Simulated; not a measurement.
# Quasiparticle gap of LuBi2O4Cl (P4/mmm), part 3 of 3

How far does one-shot GW move the HSE06 gap of LuBi2O4Cl (P4/mmm)?

HSE06, then G0W0 on it, plane waves, PAW. Known limits of the many-body steps: finite bands, screening cutoff and k mesh; no spin-orbit coupling in G0W0.

So far. Step 2 (HSE06 levels on the mesh and at listed points): Over mesh and listed points the gap is 2.474 eV, from k = (0.000, 0.500, 0.500) to k = Γ. The least direct gap found is 2.690 eV, at k = Γ. The program's warnings for this run: metallic iterate. Step 3 (The quasiparticle correction): Over 16 of 20 irreducible mesh points the G0W0 gap is 2.924 eV, from k = (-0.500, -0.500, 0.000) to k = Γ. The HSE06 gap of this run on the mesh is 2.477 eV.

In doubt: masses and optical values from hybrid runs of this build are listed as unsure (step 3), which bears on the screening that GW takes from such a start; one-shot GW on d or f shells is unsure (step 3), so the values of those runs are not to be relied on.

### Step 4. Spin-orbit coupling in HSE06

This run has two-component orbitals with spin-orbit coupling.

This step: DFT, HSE06 with spin-orbit coupling, plane waves, PAW; PAW set soft_1.

Input file input.yaml:

```yaml
crystal:
  lattice:
    - [3.8232, 0.0, 0.0]
    - [0.0, 3.8232, 0.0]
    - [0.0, 0.0, 8.856]
  atoms:
    - { symbol: Lu, position: [0.0, 0.0, 0.0] }
    - { symbol: Bi, position: [0.5, 0.5, 0.7193] }
    - { symbol: Bi, position: [0.5, 0.5, 0.2807] }
    - { symbol: Cl, position: [0.0, 0.0, 0.5] }
    - { symbol: O, position: [0.5, 0.0, 0.848] }
    - { symbol: O, position: [0.0, 0.5, 0.848] }
    - { symbol: O, position: [0.5, 0.0, 0.152] }
    - { symbol: O, position: [0.0, 0.5, 0.152] }
kpoints:
  mp_grid: { grid: [4, 4, 2] }
  band_path:
    path:
      - [0.0, 0.0, 0.0]
      - [0.0, 0.5, 0.0]
      - [0.5, 0.5, 0.0]
      - [0.0, 0.0, 0.5]
      - [0.0, 0.5, 0.5]
      - [0.5, 0.5, 0.5]
    npoints: 1
hamiltonian:
  xc: hse06
  pseudopotentials: { kind: paw_fr, paw: { folder: soft_1 } }
scf:
  occupations: { method: fixed }
  n_extra_bands: 12
magnetization:
  noncollinear: true
  spin_orbit: true
output:
  eigenvalues: true
```

Run with:

```sh
> dft run input.yaml --threads 4 --pin off --max-ram 138240MiB --backend cuda --events-out ev --progress --plain --runs-dir out --devices 1 --max-vram 26GiB
```

Numbers of over 12 decimals in the logs are rounded to 6 here.

Output:

```text
[...]
GPUs: using 1 of 1 available (devices: 1).
[...]
non-collinear run that drives no moment, with spin-orbit: no starting moment large enough to seed its density (crystal.atoms[].spin), no starting occupations that ask for one, no magnetisation constraint and no magnetic field, so the semilocal B_xc is pinned to zero
[...]
GPU FFT provider: cuFFT
GPU libraries: cuBLAS 13.8.2, cuFFT 12.4.0, cuSOLVER 12.3.4
Crystal: 8 atoms, lattice volume = 129.447 Å³
Basis set: ecut = 420 eV, 2541 PW (Γ)
Bands: 98, of which v1, the nominal top of the filled ones, is band 86 counted from 1 (85 counted from 0)
Symmetry: 16 space group operations + 16 with time reversal
[...]
k-points: 12 of 32
Projection manifold: j_resolved (fully-relativistic pseudo-atomic orbitals)
[...]
GPU buffer pool allocated for 43740 grid points (all kernels)
[...]
SCF iter   1: F=—  HF=-42992.454263 eV  |F-HF|=—  |Δ(HF+E_count)|=         —  Δρ=7.76e-2  dr2=2.06e1  dr2_m=0.00e0 (ungated)  ethr=1.00e-1  |M|=0.00e0 ∫|m|=0.00e0 μB  |m|>n=0.0e0 m-floor=0.0e0 τ_xc=0.0e0  β_m=0.30  ⟨swp⟩=3.2  Hψ=4335  notcnv=0
[...]
SCF iter   8: F=-42987.033711 eV  HF=-42987.033752 eV  |F-HF|=4.11e-5  |Δ(HF+E_count)|=   6.24e-4  Δρ=1.73e-4  dr2=2.87e-5  dr2_m=0.00e0 (ungated)  ethr=3.43e-8  |M|=0.00e0 ∫|m|=0.00e0 μB  |m|>n=0.0e0 m-floor=0.0e0 τ_xc=0.0e0  ⟨swp⟩=4.1  Hψ=6420  notcnv=0
SCF 1 stopped early in 8 iterations: F = -42987.033711 eV  dr2 = 2.87e-5
[...]
GPU FFT provider: cuFFT
GPU libraries: cuBLAS 13.8.2, cuFFT 12.4.0, cuSOLVER 12.3.4
[...]
SCF iter   5: F=-42919.017822 eV  HF=-42919.017822 eV  |F-HF|=7.93e-10  |Δ(HF+E_count)|=   4.79e-8  Δρ=1.55e-6  dr2=5.02e-8  dr2_m=0.00e0 (ungated)  ethr=1.71e-10  |M|=0.00e0 ∫|m|=0.00e0 μB  |m|>n=0.0e0 m-floor=0.0e0 τ_xc=0.0e0  ⟨swp⟩=3.1  Hψ=3010  notcnv=0
SCF 3 converged in 5 iterations: F = -42919.017822 eV  dr2 = 5.02e-8
[...]
Magnetization: |M| = 0.0000 μB,  M = (+0.0000, +0.0000, +0.0000) μB
Absolute magnetization: 0.0000 μB (∫|m|)
  site 0: m = (+0.0000, +0.0000, +0.0000) μB, |m| = 0.0000 μB  (R = 0.96 Å)
  site 1: m = (+0.0000, +0.0000, +0.0000) μB, |m| = 0.0000 μB  (R = 0.92 Å)
  site 2: m = (+0.0000, +0.0000, +0.0000) μB, |m| = 0.0000 μB  (R = 0.92 Å)
  site 3: m = (+0.0000, +0.0000, +0.0000) μB, |m| = 0.0000 μB  (R = 1.37 Å)
  site 4: m = (+0.0000, +0.0000, +0.0000) μB, |m| = 0.0000 μB  (R = 0.92 Å)
  site 5: m = (+0.0000, +0.0000, +0.0000) μB, |m| = 0.0000 μB  (R = 0.92 Å)
  site 6: m = (+0.0000, +0.0000, +0.0000) μB, |m| = 0.0000 μB  (R = 0.92 Å)
  site 7: m = (+0.0000, +0.0000, +0.0000) μB, |m| = 0.0000 μB  (R = 0.92 Å)
Free energy (F): -42919.017821 eV
Frozen-core exchange: fock
[...]
Internal energy: -42919.017821 eV  (E = F + TS)
E sigma→0 (E₀):  -42919.017821 eV
Fermi energy:    9.090862 eV
[...]
--- Band table (eV; the first three rows and the last of 12) ---
  k-point 0: bands = [... 82 lower, 8.1029, 8.1029, 8.8657, 8.8657, 11.3585, 11.3585, 13.6459, 13.6459, ... 8 higher]
  k-point 1: bands = [... 82 lower, 8.1038, 8.1038, 8.3509, 8.3509, 11.8997, 11.8997, 13.1879, 13.1879, ... 8 higher]
  k-point 2: bands = [... 82 lower, 8.1325, 8.1325, 8.9011, 8.9011, 12.9843, 12.9843, 13.8682, 13.8682, ... 8 higher]
  k-point 11: bands = [... 82 lower, 8.3245, 8.3245, 8.7614, 8.7614, 13.3177, 13.3177, 14.3894, 14.3894, ... 8 higher]
```

The job ended after 58 s (1 × NVIDIA H100 80GB HBM3 (shared by 3 runs) with 4 threads of AMD EPYC 7R13 (Zen 3), shared host; peak memory 2.2 GiB; 2.1 min of CPU time).

This step gave:

```
gap                     : 2.268 eV
valence top at          : R
conduction bottom at    : Γ
least direct gap        : 2.493 eV
exact-exchange fraction : 0.25
```

Over mesh and listed points the gap is 2.268 eV, from k = (0.000, 0.500, 0.500) to k = Γ. The least direct gap found is 2.493 eV, at k = Γ. HSE06+SOC against HSE06: 2.268 − 2.474 = −0.206 eV, with the same mesh, set of files (read in its fully relativistic form for the spin-orbit run) and cutoff, and both edges at the same k points. The spin-orbit run sees mesh and listed points alone, so its gap is an upper bound: the coupling can move an edge off these points, and the change over the zone, its sign included where it is small, is not known.

### Step 5. Side by side

Each gap is the least one over the points named; times are wall times on shared hosts, not benchmarks. A G0W0 time includes the run's own self-consistent start. Runs with listed points see these and the mesh alone, so an edge that moves elsewhere is missed.

```tsv
level	mesh	files, cutoff	bands summed, screening	points	gap (eV)	valence top	conduction bottom	least direct gap (eV)	time
HSE06	4×4×2	soft_1 PAW, 420 eV	-	mesh and listed points	2.474	(0.000, 0.500, 0.500)	Γ	2.690	20 s
HSE06+SOC	4×4×2	soft_1 PAW, 420 eV	-	mesh and listed points	2.268	(0.000, 0.500, 0.500)	Γ	2.493	58 s
G0W0@HSE06	6×6×2	hard PAW, 930 eV	820, 190 eV	16 of 20 irreducible mesh points	2.924	(-0.500, -0.500, 0.000)	Γ	3.028	7.7 min
```

### Step 6. Outcome

```yaml
hse06_gap_over_mesh_and_listed_points: 2.474 eV, from k = (0.000, 0.500, 0.500) to k = Γ
g0w0_hse06_gap_over_16_of_20_irreducible_mesh_points: 2.924 eV, from k = (-0.500, -0.500, 0.000) to k = Γ
hse06_soc_gap_over_mesh_and_listed_points: 2.268 eV
gw_settings: 6×6×2 mesh, 769 empty bands, screening to 190 eV, hard PAW files
known_limits: finite bands, screening cutoff and k mesh; no spin-orbit coupling in G0W0
```

Over 16 of 20 irreducible mesh points the G0W0 gap is 2.924 eV, from k = (-0.500, -0.500, 0.000) to k = Γ. The HSE06 gap of this run on the mesh is 2.477 eV. Other states bound it: the two that bound the G0W0 gap lie 2.731 eV apart in HSE06, so state for state the correction is 2.924 − 2.731 = +0.193 eV, while gap against gap it is 2.924 − 2.477 = +0.447 eV. The valence state moves by 9.595 − 9.633 = −0.038 eV and the conduction state by 12.518 − 12.364 = +0.154 eV, on the run's own scale; how far single levels stand from their limit in bands is not shown. Both edges that HSE06 shows over mesh and listed points lie at k points where levels were corrected. G0W0 has the valence top at another k point than that. Levels at other points were not corrected, so a lower G0W0 gap elsewhere in the zone is not ruled out. No second run with other bands and screening cutoff is shown, so the distance to the basis limit is not known. On another start, G0W0@r2SCAN runs of this series (6×6×2 mesh, hard PAW; not shown as steps) give 2.517 eV with 390 bands and 110 eV, 2.637 eV with 820 bands and 190 eV, 2.711 eV with 1355 bands and 270 eV and 2.780 eV with 2228 bands and 380 eV. G0W0 on other starts in this series, not shown as steps and not all at these settings: 2.637 eV on r2SCAN (6×6×2, hard PAW, 820 bands, 190 eV) and 3.132 eV on PBE0 (6×6×2, hard PAW, 820 bands, 190 eV). HSE06+SOC against HSE06: 2.268 − 2.474 = −0.206 eV, with the same mesh, set of files (read in its fully relativistic form for the spin-orbit run) and cutoff, and both edges at the same k points. The spin-orbit run sees mesh and listed points alone, so its gap is an upper bound: the coupling can move an edge off these points, and the change over the zone, its sign included where it is small, is not known. What spin-orbit coupling does to the G0W0 levels was not computed, so no sum with the G0W0 gap is formed. For the G0W0 step: the program's warnings for this run: metallic iterate. The G0W0 runs are scalar-relativistic. The cell holds Lu; where the f levels lie against the gap was not analysed here. No pair of G0W0 runs that differ in the mesh alone is shown (6×6×2 is a supercell whose nearest images lie 18 Å apart), so the error from the mesh is not known here. G0W0 is shown with one set of atomic data (hard PAW), so the error from the files is not known here.

[Paths, hosts, dates, memory and timing lines, banners, echoed tables and standing remarks are left out of the program output.]

[Logs are printed without paths, hosts, clocks, repeated set-up lines and the standing remarks that a program may print on its own settings, such as how far it seeks lower states.]

[Runs of the session that timed out or met a known fault of the program may be left out.]

[Cells called generated may have been cut or substituted from an entry of the Crystallography Open Database or the Materials Project.]

[Hosts, paths, dates, database ids (printed as entryN), source tags and the programs' standing remarks are cut or masked in the printed files.]

[Where an RPA ε∞ is given, it is that of the G0W0 mesh and is not shown converged in it. Names of k-points follow the symmetry that the program found, which can be lower than the space group named. Band edges on a path are those of the sampled points; other points can move an edge, and change direct to indirect where valleys lie close.]

[Hybrid gaps are those of their k-mesh and are not shown converged in it.]
